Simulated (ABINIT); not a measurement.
# Quasiparticle gap of MgF2 (Sellaite) in ABINIT, part 3 of 3

Wanted: ground state, empty states, screening and self-energy for MgF2 (Sellaite).

ABINIT 10.8.3; PBEsol and many-body steps on it, plane waves. Known limits of the many-body steps: not at the basis limit; coarse k mesh.

So far. Step 3 (Bands along the symmetry lines): The gap is 6.970 eV, as in the run before at this level. Step 4 (Empty states on the mesh, 2×2×4 mesh, 73 bands): On this mesh the gap is 6.970 eV.

### 5. Screening, 2×2×4 mesh, 67 bands, screening to 106.1 eV

The RPA dielectric matrix is built and inverted for each q.

This step: RPA screening on PBEsol, plane waves, norm-conserving pseudopotentials.

The input, run.abi:

```
acell 3*1.0 Angstrom
rprim 
  4.625000000000 0.000000000000 0.000000000000
  0.000000000000 4.625000000000 0.000000000000
  0.000000000000 0.000000000000 3.052000000000
ntypat 2
znucl 12 9
natom 6
typat 1 1 2 2 2 2
xred 
  0.000000000000 0.000000000000 0.000000000000
  0.500000000000 0.500000000000 0.500000000000
  0.303000000000 0.303000000000 0.000000000000
  0.197000000000 0.803000000000 0.500000000000
  0.697000000000 0.697000000000 0.000000000000
  0.803000000000 0.197000000000 0.500000000000
pp_dirpath "pseudos"
pseudos "Mg.upf, F.upf"
ecut 38
ngkpt 2 2 4
nshiftk 1
shiftk 0 0 0
kptopt 1
chksymbreak 0
istwfk *1
occopt 1
irdwfk 1
optdriver 3
nband 67
ecuteps 3.9
inclvkb 2
awtr 1
symchi 1
indata_prefix "in"
outdata_prefix "out"
tmpdata_prefix "tmp"
```

Run with:

```bash
$ OMP_NUM_THREADS=1 mpirun -n 8 abinit run.abi > log
```

Numbers of over 12 decimals in the logs are rounded to 6 here.

Log:

```text
.Version 10.8.3 of ABINIT. v10.8.2 released Aug 2026.

 Symmetries : space group P4_2/m n m (#136); Bravais tP (primitive tetrag.)
[... echo of the input left out ...]
== DATASET  1 ==================================================================
-   mpi_nproc: 8, omp_nthreads: 1 (-1 if OMP is not activated)

--- !DatasetInfo
iteration_state: {dtset: 1, }
dimensions: {natom: 6, nkpt: 9, mband: 67, nsppol: 1, nspinor: 1, nspden: 1, mpw: 4960, }
cutoff_energies: {ecut:  38.0, pawecutdg:  -1.0, }
electrons: {nelect:   4.80000000E+01, charge:   0.00000000E+00, occopt:   1.00000000E+00, tsmear:   1.00000000E-02, }

 SCREENING: Calculation of the susceptibility and dielectric matrices

 Based on a program developped by R.W. Godby, V. Olevano, G. Onida, and L. Reining.
 Incorporated in ABINIT by V. Olevano, G.-M. Rignanese, and M. Torrent.
.Using double precision arithmetic ; gwpc =  8

[... cell and pseudopotentials left out ...]
--------------------------------------------------------------------------------

 ==== K-mesh for the wavefunctions ====
 Number of points in the irreducible wedge :     9
[... list of points left out ...]
 Together with 16 symmetry operations and time-reversal symmetry
 yields    16 points in the full Brillouin Zone.

 ==== Q-mesh for the screening function ====
 Number of points in the irreducible wedge :     9
[... list of points left out ...]
 Together with 16 symmetry operations and time-reversal symmetry
 yields    16 points in the full Brillouin Zone.

 setmesh: FFT mesh size selected  =    32x   32x   24
          total number of points  =        24576

 vcoul_init : cutoff-mode = AUXILIARY_FUNCTION
 q-points for optical limit:   1
     1)      0.000010    0.000020    0.000030

- screening: taking advantage of time-reversal symmetry
- Maximum band index for partially occupied states nbvw = 24
- Remaining bands to be divided among processors   nbcw = 43
- Number of bands treated by each node ~5

 Number of electrons calculated from density =   48.0000; Expected =   48.0000
 average of density, n =  0.108952
 r_s =    1.2988
 omega_plasma =   31.8401 [eV]

 calculating chi0 at frequencies [eV] :
  1    0.000000E+00    0.000000E+00
  2    0.000000E+00    3.184006E+01

--------------------------------------------------------------------------------
  q-point number  1        q = ( 0.000000, 0.000000, 0.000000) [r.l.u.]
--------------------------------------------------------------------------------
[... chi0 elements left out ...]
 For q-point:  0.000010 0.000020 0.000030
  dielectric constant =   1.9509
  dielectric constant without local fields =   2.0269

  Average fulfillment of the sum rule on Im[epsilon] for q-point    1 :     28.09  [%]
[... wings left out ...]
  q-point number  2        q = ( 0.500000, 0.000000, 0.000000) [r.l.u.]
--------------------------------------------------------------------------------
[... chi0 elements left out ...]
  Average fulfillment of the sum rule on Im[epsilon] for q-point    2 :     35.69  [%]

 [... 7 further q-points ...]
```

Wall time 13 s (8 MPI ranks of Arm Neoverse V1, shared host); peak memory 1.7 GiB.

This step gave:

```
ε∞ with local fields, on this mesh, along the program's q direction : 1.951
the same without local fields                                       : 2.027
plasma frequency                                                    : 31.84 eV
plane waves in the screening matrix                                 : 161
```

Local fields lower ε∞ by 4 %. On a Γ-centred mesh this coarse the value itself is usually too large, while a short band sum pulls it down.

### 6. Self-energy, 2×2×4 mesh, 67 bands, screening to 106.1 eV

The self-energy is evaluated for the states that the input lists, and the levels follow from it, in one-shot runs by the linearised quasiparticle equation.

This step: G0W0 on PBEsol, plane waves, norm-conserving pseudopotentials.

run.abi: that of step 5 with these lines changed.

```diff
@@ -27,8 +27,15 @@
 irdwfk 1
-optdriver 3
+optdriver 4
 nband 67
+gwcalctyp 0
+ecutsigx 38
+symsigma 1
+nkptgw 1
+kptgw 
+  0.0000000000 0.0000000000 0.0000000000
+bdgw 
+  22 27
 ecuteps 3.9
-inclvkb 2
-awtr 1
-symchi 1
+irdscr 1
+ppmodel 1
 indata_prefix "in"
```

Log:

```text
.Version 10.8.3 of ABINIT. v10.8.2 released Aug 2026.

 Symmetries : space group P4_2/m n m (#136); Bravais tP (primitive tetrag.)
[... echo of the input left out ...]
== DATASET  1 ==================================================================
-   mpi_nproc: 8, omp_nthreads: 1 (-1 if OMP is not activated)

--- !DatasetInfo
iteration_state: {dtset: 1, }
dimensions: {natom: 6, nkpt: 9, mband: 67, nsppol: 1, nspinor: 1, nspden: 1, mpw: 4960, }
cutoff_energies: {ecut:  38.0, pawecutdg:  -1.0, }
electrons: {nelect:   4.80000000E+01, charge:   0.00000000E+00, occopt:   1.00000000E+00, tsmear:   1.00000000E-02, }

 SIGMA: Calculation of the GW corrections

 Based on a program developped by R.W. Godby, V. Olevano, G. Onida, and L. Reining.
 Incorporated in ABINIT by V. Olevano, G.-M. Rignanese, and M. Torrent.
.Using double precision arithmetic ; gwpc =  8

[... cell and pseudopotentials left out ...]
--------------------------------------------------------------------------------

 ==== K-mesh for the wavefunctions ====
 Number of points in the irreducible wedge :     9
[... list of points left out ...]
 Together with 16 symmetry operations and time-reversal symmetry
 yields    16 points in the full Brillouin Zone.

 ==== Q-mesh for screening function ====
 Number of points in the irreducible wedge :     9
[... list of points left out ...]
 Together with 16 symmetry operations and time-reversal symmetry
 yields    16 points in the full Brillouin Zone.

 vcoul_init : cutoff-mode = AUXILIARY_FUNCTION
 q-points for optical limit:   1
     1)      0.000010    0.000020    0.000030
 setmesh: FFT mesh size selected  =    50x   50x   36
          total number of points  =        90000

 Number of electrons calculated from density =   48.0000; Expected =   48.0000
 average of density, n =  0.108952
 r_s =    1.2988
 omega_plasma =   31.8401 [eV]

 === KS Band Gaps ===
  >>>> For spin  1
   Minimum direct gap =   6.9702 [eV], located at k-point      :   0.0000  0.0000  0.0000
   Fundamental gap    =   6.9702 [eV], Top of valence bands at :   0.0000  0.0000  0.0000
                                       Bottom of conduction at :   0.0000  0.0000  0.0000
 SIGMA fundamental parameters:
 PLASMON POLE MODEL  1
 number of plane-waves for SigmaX                 4905
 number of plane-waves for SigmaC and W            161
 number of plane-waves for wavefunctions          4905
 number of bands                                    67
 number of independent spin polarizations            1
 number of spinorial components                      1
 number of k-points in IBZ                           9
 number of q-points in IBZ                           9
 number of symmetry operations                      16
 number of k-points in BZ                           16
 number of q-points in BZ                           16
 number of frequencies for dSigma/dE                 9
 frequency step for dSigma/dE [eV]                0.25
 number of omega for Sigma on real axis              0
 max omega for Sigma on real axis  [eV]           0.00
 zcut for avoiding poles [eV]                     0.10

 EPSILON^-1 parameters (SCR file):
 dimension of the eps^-1 matrix on file            161
 dimension of the eps^-1 matrix used               161
 number of plane-waves for wavefunctions          4905
 number of bands                                    67
 number of q-points in IBZ                           9
 number of frequencies                               2
 number of real frequencies                          1
 number of imag frequencies                          1

 matrix elements of self-energy operator (all in [eV])

 Perturbative Calculation

--- !SelfEnergy_ee
iteration_state: {dtset: 1, }
kpoint     : [   0.000,    0.000,    0.000, ]
spin       : 1
KS_gap     :    6.970
QP_gap     :   11.367
Delta_QP_KS:    4.397
data: !SigmaeeData |
     Band     E0 <VxcDFT>   SigX SigC(E0)      Z dSigC/dE  Sig(E)    E-E0       E
       22  -0.351 -22.895 -30.677   4.916   0.834  -0.199 -25.286  -2.391  -2.742
       23  -0.351 -22.895 -30.677   4.916   0.834  -0.199 -25.286  -2.391  -2.742
       24  -0.021 -22.939 -30.833   5.010   0.833  -0.201 -25.342  -2.402  -2.423
       25   6.950 -11.307  -6.574  -2.518   0.901  -0.110  -9.312   1.994   8.944
       26  12.066 -10.490  -5.054  -2.745   0.899  -0.112  -8.071   2.419  14.485
       27  12.066 -10.490  -5.054  -2.745   0.899  -0.112  -8.071   2.419  14.485

== END DATASET(S) ==============================================================
================================================================================

 -outvars: echo values of variables after computation  --------
           etotal      0.0000000000E+00
            nband          67
             nkpt           9
          spgroup         136
 [... the other variables as echoed above ...]

 Calculation completed.
```

Elapsed: 3.1 s, on 8 MPI ranks; peak memory 0.65 GiB.

This step gave:

| Property | Result |
| --- | --- |
| G0W0 gap on the points computed | 11.37 eV |
| starting gap on the mesh | 6.970 eV |
| k of the valence top | 0, 0, 0 |
| k of the conduction bottom | 0, 0, 0 |
| Z at the valence top | 0.833 |
| Z at the conduction bottom | 0.901 |
| least direct G0W0 gap on the computed points | 11.37 eV |

The gap on the mesh goes from 6.97 eV to 11.37 eV, a correction of +4.40 eV.

Limits: finite bands, cutoff and mesh; coarse k mesh. v1 is the top filled band, c1 the lowest empty one. Levels before and after the correction, in eV, zero at the valence-band top of each column:

|  | conduction bottom | valence top |
| --- | --- | --- |
| Kohn-Sham | 6.97 | 0.00 |
| G0W0 | 11.37 | 0.00 |

|  | level | energy (eV) |
| --- | --- | --- |
| Kohn-Sham | Γ v3-v2 | -0.330 |
| Kohn-Sham | Γ v1 | 0.000 |
| Kohn-Sham | Γ c1 | 6.970 |
| Kohn-Sham | Γ c2-c3 | 12.086 |
| G0W0 | Γ v3-v2 | -0.319 |
| G0W0 | Γ v1 | 0.000 |
| G0W0 | Γ c1 | 11.367 |
| G0W0 | Γ c2-c3 | 16.908 |

### 7. Where the time went

Times are wall times on 8 MPI ranks of Arm Neoverse V1, shared host, good to a factor of about two.

| step | time | share | memory (GiB) |
| --- | --- | --- | --- |
| ground state | 19 s | 24 % | 0.64 |
| bands along the symmetry lines | 29 s | 37 % | 0.67 |
| empty states on the mesh | 15 s | 19 % | 0.55 |
| screening | 13 s | 17 % | 1.7 |
| self-energy | 3.1 s | 4 % | 0.65 |

### 8. Summary of results

```yaml
pbesol_gap: 6.97 eV, direct
g0w0_gap_on_the_mesh: 11.37 eV
gw_settings: 2×2×4 mesh, 67 bands, screening to 106.1 eV, Godby-Needs plasmon pole
known_limits: not at the basis limit; coarse k mesh
```

What this shows: G0W0 moves the gap on the mesh from 6.97 eV to 11.37 eV (+4.40 eV), with Z of 0.83 and 0.90 at the edges. Local fields lower the RPA ε∞ on this mesh from 2.03 to 1.95; a Γ-centred mesh this coarse tends to raise both, most where the direct gap is narrow, while a short band sum lowers them. Only 1 of the mesh's irreducible points was corrected, so a valley elsewhere could overtake. The dearest step here is «bands along the symmetry lines». Bands and cutoff are finite, so the gap is not at the basis limit. The miss can reach some tenths of an eV and take either sign; the mesh is an error of its own. In the G0W0 run levels were corrected at 1 k point alone, so a gap called «on the mesh» is the least over those, and an edge elsewhere would be missed. The 2×2×4 mesh is coarse for this cell, which bears on the long-range parts of exchange and screening.

[Paths, hosts, dates, memory and timing lines, banners, echoed tables and standing remarks are left out of the program output.]

[Logs are printed without paths, hosts, clocks, repeated set-up lines and the standing remarks that a program may print on its own settings, such as how far it seeks lower states.]

[Runs of the session that timed out or met a known fault of the program may be left out.]

[Hosts, paths, dates, database ids (printed as entryN), source tags and the programs' standing remarks are cut or masked in the printed files.]

[G0W0 gaps are taken among the corrected bands and points alone; a level outside them can change the order at an edge.]

[Where the unnamed code stands beside ABINIT at settings called matched, ABINIT's density can come from a denser mesh and the files from another edition; pairs whose starting gaps differed by over 0.03 eV were left out, so agreement reads better than it is.]
